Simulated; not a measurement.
**Optical spectrum of TiTeO (model structure), level by level**

Settings are changed, step by step, from a base run on TiTeO (model structure). The cell was made here by substitution or stacking, whether or not such a phase is known.

Method: DFT, PBE, plane-wave PAW, default files, scalar-relativistic, independent-particle optical response without local fields.

### 1. Starting point

The cell holds 3 atoms: 1 Te, 1 Ti and 1 O. Cell: a = 3.290 Å, b = 3.290 Å, c = 29.432 Å, α = 90.0°, β = 90.0°, γ = 120.0°. All S replaced by O in a single layer of TiTeS. Vacuum lies along c. The height across the vacuum is the one that the program set for its solve, not the one typed.

### 2. Relaxation

Spectra hang on bond lengths, so the cell is first brought to its minimum.

This step: DFT, PBE, plane-wave PAW, default files, scalar-relativistic, relaxation.

File input.yaml:

```yaml
crystal:
  lattice:
    - [3.2896479, 0.0, 0.0]
    - [-1.64482394, 2.84891865, 0.0]
    - [0.0, 0.0, 19.08473845]
  atoms:
    - { symbol: Te, position: [0.66666667, 0.33333333, 0.573778] }
    - { symbol: Ti, position: [0.0, 0.0, 0.48442442] }
    - { symbol: O, position: [0.33333333, 0.66666667, 0.426222] }
  periodic: [true, true, false]
kpoints:
  mp_grid: { grid: [9, 9, 1] }
scf:
  occupations: { method: fermi_dirac, width: 0.05 }
hamiltonian:
  xc: pbe
  pseudopotentials: { kind: paw }
output:
  forces: true
  stress: true
relax:
  f_tol: 0.02
  max_steps: 50
  cell: {}
```

On the command line:

```sh
$ dft run input.yaml --threads 4 --pin off --max-ram 8192MiB --backend cpu --events-out ev --progress --plain --runs-dir out
```

Numbers of over 12 decimals in the logs are rounded to 6 here.

The log of the run:

```text
[...]
F+E_penalty+E_count = -10049.64661195 eV   max|allowed force component| = 2.188e-3 eV/Å   (the final SCF, on the basis selected at the relaxed cell)
  cell:  # Å, volume = 282.4552 Å³
    - [3.328883, -5.842362877588522e-9, 0]
    - [-1.664442, 2.882898, 0]
    - [0, 0, 29.432135]
  atoms:
    - { symbol: Te, position: [0.666667, 0.333333, 0.374114] }
    - { symbol: Ti, position: [0, 0, 0.305170] }
    - { symbol: O, position: [0.333333, 0.666667, 0.283264] }
[key lines of the parts left out:]
SCF converged after 7 iterations
Free energy (F): -10049.646612 eV
Fermi energy:    -3.793491 eV
P = ½ c Tr σ = 0.0286 N/m
```

Run time: 18 s. Hardware: 4 threads of Intel Xeon Platinum 8259CL at 2.50GHz (Skylake/Cascade Lake), shared host; peak memory 0.62 GiB.

With the open boundary the program solves in a cell lengthened to 29.4 Å along the normal; volumes below are of that cell.

Relaxation path:

```tsv
step	energy less that of the first step (eV)	largest force component (eV/Å)	volume (Å³)
1	0.0000	7.3307	275.84
2	-1.2767	1.5692	278.56
3	-1.3984	0.3451	282.23
4	-1.4069	0.0564	282.26
5	-1.4070	0.0172	282.35
6*	-1.4092	0.0170	282.35
7	-1.4092	0.0022	282.46
8*	-1.4092	0.0022	282.46
```

Relaxation steps marked * repeat the geometry before them on a plane-wave basis chosen anew for their cell, so energy and pressure can jump there.

The run keeps the 6 symmetry operations that it works with, so distortions that break them were not tested.

```tsv
cell as run	before	after	change
a (Å)	3.290	3.329	+1.2 %
b (Å)	3.290	3.329	+1.2 %
```

The atoms that moved most (Å, along periodic axes as changes of fractional coordinates times the final cell, across vacuum about the mean position):

```tsv
atom	dx	dy	dz	length
Ti2	0.000	0.000	-0.263	0.263
O3	0.000	0.000	0.203	0.203
Te1	0.000	0.000	0.061	0.061
```

The relaxed structure:

```
Te Ti O
1.0
     3.32888    0.00000    0.00000
    -1.66444    2.88290    0.00000
     0.00000    0.00000   29.43214
Te Ti O
1 1 1
Direct
  0.66667 0.33333 0.37411
  0.00000 0.00000 0.30517
  0.33333 0.66667 0.28326
```

The relaxation ends with a largest force component of 0.0022 eV/Å.

### 3. Spectrum

With the density converged, the vertical transitions are summed over the zone.

This step: DFT, PBE, plane-wave PAW, default files, scalar-relativistic, independent-particle optical response without local fields.

File input.yaml:

```yaml
crystal:
  lattice:
    - [3.3288833723, -5.8e-09, 0.0]
    - [-1.6644416811, 2.8828975696, 0.0]
    - [0.0, 0.0, 29.4321353335]
  atoms:
    - { symbol: Te, position: [0.6666666667, 0.3333333333, 0.3741138732] }
    - { symbol: Ti, position: [0.0, 0.0, 0.3051702956] }
    - { symbol: O, position: [0.3333333333, 0.6666666667, 0.2832641303] }
  periodic: [true, true, false]
kpoints:
  mp_grid: { grid: [12, 12, 1] }
scf:
  occupations: { method: fermi_dirac, width: 0.05 }
hamiltonian:
  xc: pbe
  pseudopotentials: { kind: paw }
output:
  optics:
    e_range: [0, 20]
    de: 0.05
    sigma: 0.05
    drude_damping: 0.03
    nscf_kmesh: { grid: [21, 21, 1] }
    bands: { spectra_wanted_up_to: 20 }
```

The log of the run:

```text
[...]
Crystal: 3 atoms, lattice volume = 282.455 Å³
Basis set: ecut = 420 eV, 5607 PW (Γ)
Bands: 21, of which v1, the nominal top of the filled ones, is band 17 counted from 1 (16 counted from 0)
[...]
k-points: 19 of 144 (time reversal used)
[...]
SCF 1 converged in 11 iterations: F = -10049.647305 eV  dr2 = 8.28e-12
[...]
SCF converged after 11 iterations
Free energy (F): -10049.647305 eV
[...]
Fermi energy:    -3.789873 eV
[...]
(head of the table of spectra)
# intraband_term = drude
# n_periodic_directions = 2
# eps1_interband_at_0(xx yy zz xy xz yz) = 21.803776 21.803776 2.660634 -0.000000 0.000000 0.000000
# eps1_interband_at_0_completed(xx yy zz) = 21.814462 21.814462 2.672163
# k_sum = mesh_cells
# eps2_relative_error = 0.0012
# drude_weight_relative_error = 0.0128
# eps1_interband_at_0_relative_error = 0.0037
# f_sum_interband_n_eff(xx yy zz) = 23.302509 23.302509 23.187514
# f_sum_interband_n_eff_momentum_only(xx yy zz) = 14.731758 14.731758 14.626646
# fermi_ev = -3.789932
# fermi_mp_grid = 21 21 1
# fermi_mp_shift = 0 0 0
# occupation_method = fermi_dirac
# smearing_width_ev = 5e-2
# drude_damping_ev = 3e-2
# drude_plasma_energy_squared_ev2(xx yy zz xy xz yz) = 0.898950 0.898950 0.000000 0.000000 0.000000 0.000000
# drude_plasma_energy_ev(xx yy zz) = 0.948130 0.948130 0.000000
# f_sum_intraband_n_eff(xx yy zz) = 0.184149 0.184149 0.000000
# f_sum_n_eff(xx yy zz) = 23.486659 23.486659 23.187514 of n_electrons = 34.000000
```

Wall time 2.1 min (4 threads); peak memory 1.9 GiB; 8.3 min of CPU time.

Numbers from this step:

* strongest absorbance peak: 1.859 eV
* peak absorbance: 20.21 %
* bands summed: 115
* spectra valid up to: 27.83 eV
* program's estimate of the k-sum error in Im epsilon: 0.12 %
* electrons in the f-sum: 23.49

The absorbance of the free sheet, E ∥ x or y has structure finer than the step of the table below, so its rows give means over 0.5 eV, whole bins alone (the curve runs from 0.3 to 20 eV). Peaks (eV: height): 0.75: 14.1, 1.85: 20.2, 2.95: 14.0, 3.70: 12.2, 4.80: 15.0, 6.70: 13.6, 7.60: 18.9.

The absorbance of the free sheet, E ∥ x or y by photon energy; means over each step:

```tsv
photon energy (eV)	absorbance of the free sheet, E ∥ x or y (%)
1.0	9.17
1.5	7.25
2.0	12.8
2.5	5.89
3.0	9.71
3.5	8.77
4.0	6.89
4.5	6.30
5.0	10.5
5.5	9.55
6.0	6.47
6.5	8.00
7.0	10.9
7.5	15.6
8.0	14.7
8.5	9.74
9.0	6.62
9.5	5.24
10.0	5.34
10.5	4.78
11.0	4.71
11.5	4.82
12.0	4.71
12.5	4.42
13.0	4.02
13.5	3.95
14.0	3.69
14.5	3.89
15.0	3.28
15.5	3.00
16.0	3.10
16.5	2.86
17.0	2.67
17.5	2.41
18.0	2.24
18.5	2.25
19.0	2.16
19.5	2.63
```

### 4. Functional PBEsol

Another local or semilocal functional on the same cell shows how much of the result is the choice of functional.

This step: DFT, PBEsol, plane-wave PAW, default files, scalar-relativistic, independent-particle optical response without local fields.

Edit input.yaml of step 3 so:

```diff
@@ -15,3 +15,3 @@
 hamiltonian:
-  xc: pbe
+  xc: pbesol
   pseudopotentials: { kind: paw }
```

The log of the run:

```text
[...]
Crystal: 3 atoms, lattice volume = 282.455 Å³
Basis set: ecut = 420 eV, 5607 PW (Γ)
Bands: 21, of which v1, the nominal top of the filled ones, is band 17 counted from 1 (16 counted from 0)
[...]
k-points: 19 of 144 (time reversal used)
[...]
SCF 1 converged in 12 iterations: F = -9938.849561 eV  dr2 = 1.03e-12
[...]
SCF converged after 12 iterations
Free energy (F): -9938.849561 eV
[...]
Fermi energy:    -3.881110 eV
[...]
(head of the table of spectra)
# intraband_term = drude
# n_periodic_directions = 2
[...]
# eps1_interband_at_0_completed(xx yy zz) = 22.519406 22.519406 2.674127
# k_sum = mesh_cells
# eps2_relative_error = 0.0012
# drude_weight_relative_error = 0.0119
# eps1_interband_at_0_relative_error = 0.0037
# f_sum_interband_n_eff(xx yy zz) = 23.264754 23.264754 23.175055
# f_sum_interband_n_eff_momentum_only(xx yy zz) = 14.749785 14.749785 14.665976
# fermi_ev = -3.881944
# fermi_mp_grid = 21 21 1
# fermi_mp_shift = 0 0 0
# occupation_method = fermi_dirac
# smearing_width_ev = 5e-2
# drude_damping_ev = 3e-2
[...]
# drude_plasma_energy_ev(xx yy zz) = 1.003663 1.003663 0.000000
# f_sum_intraband_n_eff(xx yy zz) = 0.206353 0.206353 0.000000
# f_sum_n_eff(xx yy zz) = 23.471107 23.471107 23.175055 of n_electrons = 34.000000
```

It took 2 min on 4 threads; peak memory 1.8 GiB; 7.9 min of CPU time.

Numbers from this step:

| Quantity | Value |
| --- | --- |
| strongest absorbance peak | 1.857 eV |
| peak absorbance | 20.43 % |
| bands summed | 114 |
| spectra valid up to | 27.58 eV |
| electrons in the f-sum | 23.47 |

The absorbance of the free sheet has structure finer than the step of the table below, so its rows give means over 0.5 eV, whole bins alone (the curve runs from 0.3 to 20 eV). Peaks (eV: height): base run 0.75: 14.1, 1.85: 20.2, 2.95: 14.0, 3.70: 12.2, 4.80: 15.0, 6.70: 13.6, 7.60: 18.9; functional PBEsol 0.75: 13.8, 1.85: 20.4, 2.90: 14.1, 3.70: 12.5, 4.80: 14.9, 6.70: 14.6, 7.60: 19.4.

The runs together. Absorbance of the free sheet against photon energy; means over each step:

```tsv
photon energy (eV)	base run (%)	functional PBEsol (%)
1.0	9.17	8.97
1.5	7.25	7.29
2.0	12.8	12.8
2.5	5.89	6.12
3.0	9.71	9.57
3.5	8.77	8.48
4.0	6.89	7.08
4.5	6.30	6.22
5.0	10.5	10.7
5.5	9.55	9.68
6.0	6.47	6.61
6.5	8.00	8.28
7.0	10.9	11.2
7.5	15.6	15.3
8.0	14.7	14.6
8.5	9.74	9.80
9.0	6.62	6.67
9.5	5.24	5.29
10.0	5.34	5.33
10.5	4.78	4.85
11.0	4.71	4.61
11.5	4.82	4.73
12.0	4.71	4.72
12.5	4.42	4.38
13.0	4.02	4.00
13.5	3.95	3.94
14.0	3.69	3.65
14.5	3.89	3.86
15.0	3.28	3.38
15.5	3.00	3.04
16.0	3.10	3.09
16.5	2.86	2.87
17.0	2.67	2.66
17.5	2.41	2.44
18.0	2.24	2.21
18.5	2.25	2.25
19.0	2.16	2.30
19.5	2.63	2.52
```

The strongest peak stays at 1.86 eV, at about the same cost.

### 5. One more variant

In this try the input is made faulty on purpose, to show what that does.

This step: DFT, PBE, plane-wave PAW, default files, scalar-relativistic, independent-particle optical response without local fields.

Edit input.yaml of step 4 so:

```diff
@@ -14,4 +14,5 @@
   occupations: { method: fermi_dirac, width: 0.05 }
+  max_iter: 60
 hamiltonian:
-  xc: pbesol
+  xc: pbe
   pseudopotentials: { kind: paw }
@@ -25 +26,2 @@
     bands: { spectra_wanted_up_to: 20 }
+    scheme: cold
```

The log of the run:

```text
Error: YAML parse error: error: line 27 column 13: output.optics.scheme: cold is refused: its kernel is skewed, so a line and its antiresonant partner do not cancel as a pair of levels closes, which can overweight such pairs tenfold and more. Type one of fermi_dirac, gaussian, methfessel_paxton (the default is gaussian). cold is still served as scf.occupations.method
  --> <input>:27:13
   |
25 |     nscf_kmesh: { grid: [21, 21, 1] }
26 |     bands: { spectra_wanted_up_to: 20 }
27 |     scheme: cold
```

The job ended after 0.04 s (4 threads; peak memory 0.031 GiB).

The run ended with an error.

The fault put into the input: cold smearing asked as the line shape (output.optics.scheme = "cold").

The base run's input doesn't have this fault.

### 6. Spin-orbit coupling

Spin-orbit coupling splits p, d and f bands, most on heavy atoms, and doubles the states to solve for.

This step: DFT, PBE, plane-wave PAW, default files, with spin-orbit coupling, independent-particle optical response without local fields.

Edit input.yaml of step 5 so:

```diff
@@ -14,6 +14,8 @@
   occupations: { method: fermi_dirac, width: 0.05 }
-  max_iter: 60
 hamiltonian:
   xc: pbe
-  pseudopotentials: { kind: paw }
+  pseudopotentials: { kind: paw_fr }
+magnetization:
+  noncollinear: true
+  spin_orbit: true
 output:
@@ -26,2 +28 @@
     bands: { spectra_wanted_up_to: 20 }
-    scheme: cold
```

The log of the run:

```text
[...]
Crystal: 3 atoms, lattice volume = 282.455 Å³
Basis set: ecut = 420 eV, 5607 PW (Γ)
Bands: 42, of which v1, the nominal top of the filled ones, is band 34 counted from 1 (33 counted from 0)
[...]
k-points: 19 of 144 (time reversal used)
[...]
SCF 1 converged in 12 iterations: F = -10052.432189 eV  dr2 = 4.33e-12
[...]
SCF converged after 12 iterations
Magnetization: |M| = 0.0000 μB,  M = (+0.0000, +0.0000, +0.0000) μB
[...]
Free energy (F): -10052.432189 eV
[...]
Fermi energy:    -3.787326 eV
[...]
(head of the table of spectra)
# intraband_term = drude
# n_periodic_directions = 2
[...]
# eps1_interband_at_0_completed(xx yy zz) = 22.342833 22.342833 2.672702
# k_sum = mesh_cells
# eps2_relative_error = 0.0010
# drude_weight_relative_error = 0.0126
# eps1_interband_at_0_relative_error = 0.0037
# f_sum_interband_n_eff(xx yy zz) = 23.208821 23.208821 23.075756
# f_sum_interband_n_eff_momentum_only(xx yy zz) = 14.714906 14.714906 14.599674
# fermi_ev = -3.787005
# fermi_mp_grid = 21 21 1
# fermi_mp_shift = 0 0 0
# occupation_method = fermi_dirac
# smearing_width_ev = 5e-2
# drude_damping_ev = 3e-2
[...]
# drude_plasma_energy_ev(xx yy zz) = 0.929382 0.929382 0.000000
# f_sum_intraband_n_eff(xx yy zz) = 0.176939 0.176939 0.000000
# f_sum_n_eff(xx yy zz) = 23.385759 23.385759 23.075756 of n_electrons = 34.000000
```

It took 19 min on 4 threads; peak memory 4.8 GiB; 52 min of CPU time.

Numbers from this step:

| Quantity | Value |
| --- | --- |
| peak absorbance | 22.78 % |
| bands summed | 228 |
| spectra valid up to | 27.53 eV |
| program's estimate of the k-sum error in Im epsilon | 0.1 % |
| electrons in the f-sum | 23.39 |

The absorbance of the free sheet has structure finer than the step of the table below, so its rows give means over 0.5 eV, whole bins alone (the curve runs from 0.3 to 20 eV). Peaks (eV: height): base run 0.75: 14.1, 1.85: 20.2, 2.95: 14.0, 3.70: 12.2, 4.80: 15.0, 6.70: 13.6, 7.60: 18.9; spin-orbit coupling 0.75: 12.8, 1.85: 22.7, 2.90: 12.9, 3.65: 13.5, 4.75: 11.6, 6.70: 13.7, 7.60: 18.9.

The runs together. The absorbance of the free sheet by photon energy; means over each step:

```tsv
photon energy (eV)	base run (%)	spin-orbit coupling (%)
1.0	9.17	8.91
1.5	7.25	7.28
2.0	12.8	12.7
2.5	5.89	5.92
3.0	9.71	9.19
3.5	8.77	9.33
4.0	6.89	6.69
4.5	6.30	6.77
5.0	10.5	9.33
5.5	9.55	10.0
6.0	6.47	6.82
6.5	8.00	8.02
7.0	10.9	10.8
7.5	15.6	15.5
8.0	14.7	14.5
8.5	9.74	9.70
9.0	6.62	6.78
9.5	5.24	5.33
10.0	5.34	5.31
10.5	4.78	4.79
11.0	4.71	4.78
11.5	4.82	4.92
12.0	4.71	4.81
12.5	4.42	4.44
13.0	4.02	4.06
13.5	3.95	3.96
14.0	3.69	3.75
14.5	3.89	3.92
15.0	3.28	3.28
15.5	3.00	3.02
16.0	3.10	3.10
16.5	2.86	2.89
17.0	2.67	2.69
17.5	2.41	2.43
18.0	2.24	2.28
18.5	2.25	2.26
19.0	2.16	2.16
19.5	2.63	2.66
```

The strongest peak stays at 1.86 eV, at 9.1 times the base run's time.

(Part 1 of 2 ends here.)

[Logs are printed without paths, hosts, clocks, repeated set-up lines and the standing remarks that a program may print on its own settings, such as how far it seeks lower states.]

[Hosts, paths, dates, database ids (printed as entryN), source tags and the programs' standing remarks are cut or masked in the printed files.]
